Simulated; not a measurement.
# Na_i (6-fold void) (−1) in a 56-atom cell of Na2MoO4 (Fd-3m), part 2 of 2

Aim: the structure, spin and electronic states of Na_i (6-fold void) in Na2MoO4 (Fd-3m) with charge −1. The model is a cell of 56 host atoms with 1 Na put in.

Plane-wave PAW DFT, PBEsol; relaxation and single points of a defect supercell at fixed charge in a uniform background.

So far: The starting structure; Geometry, PBEsol.

**3. Single point**

Level of this step: plane-wave PAW DFT, PBEsol; single point of a charged defect supercell on the structure relaxed with PBEsol.

The relaxed structure is kept and the sampling changed to a 2×2×2 shifted mesh. This run also reports how far each state near the gap is spread.

The sampling is now a 2×2×2 shifted mesh.

The input, qm1.point/input.yaml:

```yaml
crystal:
  checkpoint: "../qm1.relax_smeared.run"
  host: checkpoint
total_charge: -1
basis:
  ecutwfc: 420
  xc_grid: 2
hamiltonian:
  xc: pbesol
kpoints:
  mp_grid: { grid: [2, 2, 2], shift: [0.5, 0.5, 0.5] }
scf:
  occupations: { method: fermi_dirac, width: 0.01 }
  max_iter: 60
output:
  forces: true
  eigenvalues: true
  charged_corrections:
    epsilon: 2.94
    static_epsilon: 6.43
    defect_position: [0.397476, 0.625, 0.352524]
  eigenstates: { localisation: true }
  populations: true
  band_densities: [{ bands: [v1, v1] }, { bands: [c1, c1] }]
  write_density: true
  write_potential: true
  volumetric_format: npy
  elf: true
checkpoint:
  read: "../qm1.relax_smeared.run"
  write: "../qm1.point.run"
  compress: false
  write_wavefunctions: false
  write_every: 100000
```

Command:

```
dft run input.yaml --threads 4 --pin off --max-ram 7536MiB --backend cpu --events-out ev --progress --plain --runs-dir out
```

Numbers of over 12 decimals in the logs are rounded to 6 here.

Output:

```text
[...]
crystal.checkpoint: the structure is that of <dir>, a `relax` run, at its step 9: its result, under pbesol at a charge of -1 e; 57 atoms read, 0 with a starting moment; crystal.structure_sha256 for this input is
[...]
Crystal: 57 atoms, lattice volume = 750.032 Å³
Basis set: ecut = 420 eV, 14771 PW (Γ), exchange–correlation on 128×128×128 points (8 copies of the dense FFT grid, shifted against one another)
Bands: 286, of which v1, the nominal top of the filled ones, is band 229 counted from 1 (228 counted from 0)
Symmetry: 1 space group operations
[...]
k-points: 4 of 8 (time reversal used)
[...]
Stability of the state it starts from, as read at its close in the unpolarized treatment: not read negative (Ritz values of 1 − χ₀K, real part plus size of imaginary part, from 1.1 to 1.3, by its mixing steps under no symmetry)
[...]
iter 1 solved again at ethr=1.36e-5 eV; its pass at ethr=3.10e-3 eV (dr2=6.25e-2 eV) is discarded
[...]
SCF iter  18: F=-82239.878280 eV  HF=-82239.878280 eV  |F-HF|=2.45e-8  |Δ(HF+E_count)|=   8.92e-9  Δρ=1.71e-6  dr2=3.84e-8  ethr=2.18e-11  ⟨swp⟩=8.0  Hψ=5511  notcnv=0
SCF 1 converged in 18 iterations: F = -82239.878280 eV  dr2 = 3.84e-8
[...]
SCF converged after 18 iterations
Free energy (F): -82239.878280 eV
[...]
Internal energy: -82239.860108 eV  (E = F + TS)
E sigma→0 (E₀):  -82239.869194 eV
Entropy (-TS):   -0.018171 eV (-0.319 meV/atom)
Fermi energy:    8.780526 eV
[...]
--- Forces (eV/Å), atoms counted from 1 ---
  atom   1  Na    -0.00409499     0.00175546    -0.00439910
  atom   2  Na    -0.01178379     0.00195499     0.01143844
  [... 1 atom left out ...]
  atom   4  Na     0.01165699     0.00185710    -0.01053384
  [... 15 atoms left out ...]
  atom  20  Mo     0.06706731     0.13748996     0.05581984
  [... 1 atom left out ...]
  atom  22  Mo    -0.05656762    -0.14269775    -0.06879023
  [... 3 atoms left out ...]
  atom  26  O      0.06027019     0.04866733     0.05928925
  [... 3 atoms left out ...]
  atom  30  O      0.01636805    -0.03056758    -0.01337613
  [... 5 atoms left out ...]
  atom  36  O     -0.01686938    -0.02602219     0.01388819
  [... 5 atoms left out ...]
  atom  42  O      0.01258312     0.02784115    -0.01492079
  [... 6 atoms left out ...]
  atom  49  O     -0.05743342    -0.04469908    -0.05811990
  [... 4 atoms left out ...]
  atom  54  O     -0.01918392     0.03342671     0.01573681
  [... 2 atoms left out ...]
  atom  57  Na    -0.00253452    -0.00031457     0.00432251
  max |Σ_I F_I| component: 9.34e-5 eV/Å
--- Charged-cell corrections in eV (Makov–Payne, q = -1.000 e, ε = 2.940 of the electrons, 6.430 with the ions) ---
[...]
E_corr1          = +0.764750  (monopole, q²α_M/2εL)
  F Makov-Payne    = n/a  (the rows are of the electrons' constant alone; dft place-levels tells what screens the charge)
[...]
--- Band table (eV) ---
[...]
[... further k-points left out ...]
--- Löwdin populations: 57 sites ---
  site symbol       q [e]
     0     Na      8.2668
     1     Na      8.2648
  [... 1 atom left out ...]
     3     Na      8.2650
  [... 15 atoms left out ...]
    19     Mo     12.6029
  [... 1 atom left out ...]
    21     Mo     12.6033
  [... 3 atoms left out ...]
    25      O      6.7810
  [... 3 atoms left out ...]
    29      O      6.7831
  [... 5 atoms left out ...]
    35      O      6.7819
  [... 5 atoms left out ...]
    41      O      6.7824
  [... 6 atoms left out ...]
    48      O      6.7810
  [... 4 atoms left out ...]
    53      O      6.7831
  [... 2 atoms left out ...]
    56     Na      8.2502
  spilling = 0.004762 (of n_electrons = 458.000000)
--- Band densities, each state counted as filled ---
  window                                       electrons  max residual (eV)  cut levels
  bands: [v1, v1]                               2.000000             3.6e-9           0
  bands: [c1, c1]                               2.000000             2.9e-8           0
```

Run time: 35 s. Hardware: 4 threads of Intel Xeon 6975P-C (Granite Rapids), shared host; peak memory 3.9 GiB.

Under PBEsol at a 2×2×2 shifted mesh the largest force component on this structure is 0.14 eV/Å, so it isn't at rest in these settings.

States next to the filling edge at the first k-point, on the run's own zero (eigenstates.tsv). The participation number counts the atoms that a state is spread over, of 57; bands count from 0.

```tsv
spin	band	energy (eV)	occupation	participation	largest share on	share
both	224	4.452	2.00	16.3	O26	0.13
both	225	4.529	2.00	14.3	O26	0.13
both	226	4.645	2.00	7.6	O36	0.18
both	227	4.719	2.00	7.7	O54	0.17
both	228	8.752	1.89	13.2	Mo22	0.17
both	229	8.793	0.45	10.0	Mo20	0.20
both	230	8.870	0.00	14.7	Mo24	0.14
both	231	8.879	0.00	18.3	Mo17	0.10
both	232	8.910	0.00	20.3	Mo21	0.09
both	233	8.976	0.00	17.8	Mo22	0.12
both	234	8.994	0.00	22.6	Mo24	0.08
```

Löwdin populations of the atoms near the centre, and their excess over far atoms of the same element, which can also hold differences between inequivalent host sites (the log counts sites from 0):

```tsv
atom	distance from the centre (Å)	electrons	excess
Na57	0.28	8.250	-0.016
O54	2.11	6.783	0.074
O36	2.12	6.782	0.073
O26	2.30	6.781	0.072
O49	2.31	6.781	0.072
O42	2.45	6.782	0.073
Mo22	2.46	12.603	0.151
O30	2.47	6.783	0.074
```

ELF in the ac plane at fractional y = 0.625, through the centre, with atoms of Na and O within 0.45 Å of it. It is the smooth field of the valence electrons, not physical close to the nuclei.

Ten even steps from '0' (0.01) to '9' (0.83), each cell a mean:
```
2589840002100257762002211
4888970166630599997200001
7966981363550698698400002
7999970265640698697200002
3799850035410489984101100
0233210000110146631124530
0012100256763002111268973
0266620489997200001588896
0453640599898400002795797
0465630599897310002799996
0146410489984111100379984
0000000023431136640012210
0244420001101489984001200
1799961166621798996046661
2999982263550798995064362
3997992265640699994056561
3899972024410367751024520
1588741111000011100000000
0133212577630012200146652
2000015899961156640389997
4100027988971264460499799
3000027999971165650498688
1000004899850035410389985
1134200233200000000047742
```
Columns run along a (9.1 Å), rows up along c (9.1 Å). Atoms in or near the plane, at fractional coordinates: Na at (0.13, 0.62), Na at (0.62, 0.13), Na at (0.38, 0.88), Na at (0.88, 0.38), O at (0.40, 0.62), O at (0.89, 0.11), O at (0.11, 0.89), O at (0.62, 0.40), O at (0.13, 0.35), O at (0.64, 0.87), O at (0.35, 0.13), O at (0.87, 0.64), Na at (0.38, 0.37).

Electrostatic potential energy in the ac plane at fractional y = 0.625, through the centre, with atoms of Na and O within 0.45 Å of it. With pseudopotentials it is smooth inside the atoms' cores, unlike the true potential.

Values in eV, 13 rows by 16 columns, each cell a mean:
```
  1 -11  -7   9   8  -4 -10   4   9   6  -1   8  11  10   8   4
  3 -34 -31   5   4 -34 -48  -5   9 -17 -41  -9   8   9   9   9
 10   3   3   9   7  -3  -8   6  10   2 -12  -2   2   6   9  11
  9   3   1   6   9   9   6   9  11  10   7   1   0  -3   0  10
  5 -31 -44  -5   8  -1 -29 -10  10   9   8   7   3 -33 -35   4
  6 -13 -22   1   9   5 -13  -1   8   9  10  11  10  -3  -5   9
  9   8   8   9   8   6   5   7   8   5   4  10  10   7   5   8
  9   1  -6   7   5 -23 -36  -2   7 -21 -28   4   5 -23 -36  -1
  9 -17 -30   0   4 -23 -34  -2   9   1  -3   9   5 -22 -33   0
 11   8   3   8   7   6   5   8   9   8   7   8   8   7   6   9
 11  10   9   8   4 -13  -3   9   6 -16 -23   1   9   1  -9   6
  7   8   9  10   2 -27 -13   9   4 -32 -42  -3   8 -19 -40  -8
  0   5   9  11  10   7   8   9   8   3   2   7  10   6  -3   1
```
Columns run along a (9.1 Å; values clipped at the 3rd and 97th percentile), rows up along c (9.1 Å). Atoms in or near the plane, at fractional coordinates: Na at (0.13, 0.62), Na at (0.62, 0.13), Na at (0.38, 0.88), Na at (0.88, 0.38), O at (0.40, 0.62), O at (0.89, 0.11), O at (0.11, 0.89), O at (0.62, 0.40), O at (0.13, 0.35), O at (0.64, 0.87), O at (0.35, 0.13), O at (0.87, 0.64), Na at (0.38, 0.37).

Valence density in the ac plane at fractional y = 0.625, through the centre, with atoms of Na and O within 0.45 Å of it. It is the smooth field of the valence electrons, not physical close to the nuclei.

Ten steps, logarithmic in the rise over the least value, from '_' (0 e/Å³) to '@' (16 e/Å³), each cell a mean:
```
::--==--::..____..::..______..::::..________......
::==****++::__..++##**::__..--++++==::__________..
::++####**--..--%%@@@@==..::++####**--..________..
::==****++::__::##@@%%==__::==####**--..__________
..::----::..____--++==..__..--++++==--....________
____....__________....______..::::::::::::::..____
____..::..______..::::::..______....::::--====::..
__::**##**..__..::==++==::__________..--++##**==::
..==%%@@%%--__..==**##**--..________..--**####++::
__--%%@@##--__..--**##++--..__________::++****==::
__..--++--..____::====--::....________..::----::__
________________....::........::....______....____
____......______..::......::--====::..____..::..__
__..------..__..++##**::..::++##**==..__--####++..
..--++**++--..--%%@@@@++..::++##**==::..**@@@@##::
..--**##**--..::##@@%%==....--++==--....++%%@@**..
..--++**++--....--++==..____..::::..____..==++::__
__..::----::..........____________________....____
____..........::----::______..::::______..::::..__
__________..::==++++==..__..++####--__..::==++==::
..________..::++####++::__::##@@@@**....==**##**--
..__________::==****==::__..**@@%%++....==####**==
::..________..::----::..____::====..__..::++++++--
::::....________....__________....______..::::::::
```
Columns run along a (9.1 Å), rows up along c (9.1 Å). Atoms in or near the plane, at fractional coordinates: Na at (0.13, 0.62), Na at (0.62, 0.13), Na at (0.38, 0.88), Na at (0.88, 0.38), O at (0.40, 0.62), O at (0.89, 0.11), O at (0.11, 0.89), O at (0.62, 0.40), O at (0.13, 0.35), O at (0.64, 0.87), O at (0.35, 0.13), O at (0.87, 0.64), Na at (0.38, 0.37).

**4. Summary of results**

```yaml
charge: −1
total_moment: none, the run has no spin polarisation
energy_over_the_lowest_state_of_this_charge_uncorrected: 0.15 eV
energy_gained_in_the_first_finished_relaxation_of_this_state_as_set_up: 5.59 eV, from the start as set up
largest_displacement_from_the_places_given_at_the_start: 0.49 Å
neighbours_of_na57: O 2.27, O 2.27, O 2.28, O 2.28, O 2.29, O 2.29 Å
states_at_the_filling_edge: filled in part
```

In words: At charge −1 the cell relaxes by 5.59 eV from its start (a figure that depends in part on that start) in its first finished relaxation; after the last one (PBEsol) atoms stand up to 0.49 Å from the places given at the start. Another run of this charge, with another spin or start, lies 0.15 eV lower under PBEsol at a 2×2×2 shifted mesh, a margin that sampling or further relaxation can turn. The energy fell by 5.588 eV from the randomly displaced start; against the sites as typed, O46 ends farthest off, by 0.49 Å, once the mean shift is taken out. Under PBEsol at a 2×2×2 shifted mesh, some levels at the filling edge are filled in part, under a smearing of 0.01 eV. Fixed occupations did not converge here, and a width of 0.01 eV did. Keep in mind: PBEsol makes the gap too small and tends to spread out bound carriers; force components of up to 0.14 eV/Å remain in a run at the final settings.

[Logs are printed without paths, hosts, clocks, repeated set-up lines and the standing remarks that a program may print on its own settings, such as how far it seeks lower states.]

[Hosts, paths, dates, database ids (printed as entryN), source tags and the programs' standing remarks are cut or masked in the printed files.]

[A defect's name tells the site on which it was built; relaxed atoms can leave that site.]

[For some hosts the program warned that the k-mesh of the response run may be too coarse for force constants and the static dielectric constant; such warnings are not shown here.]
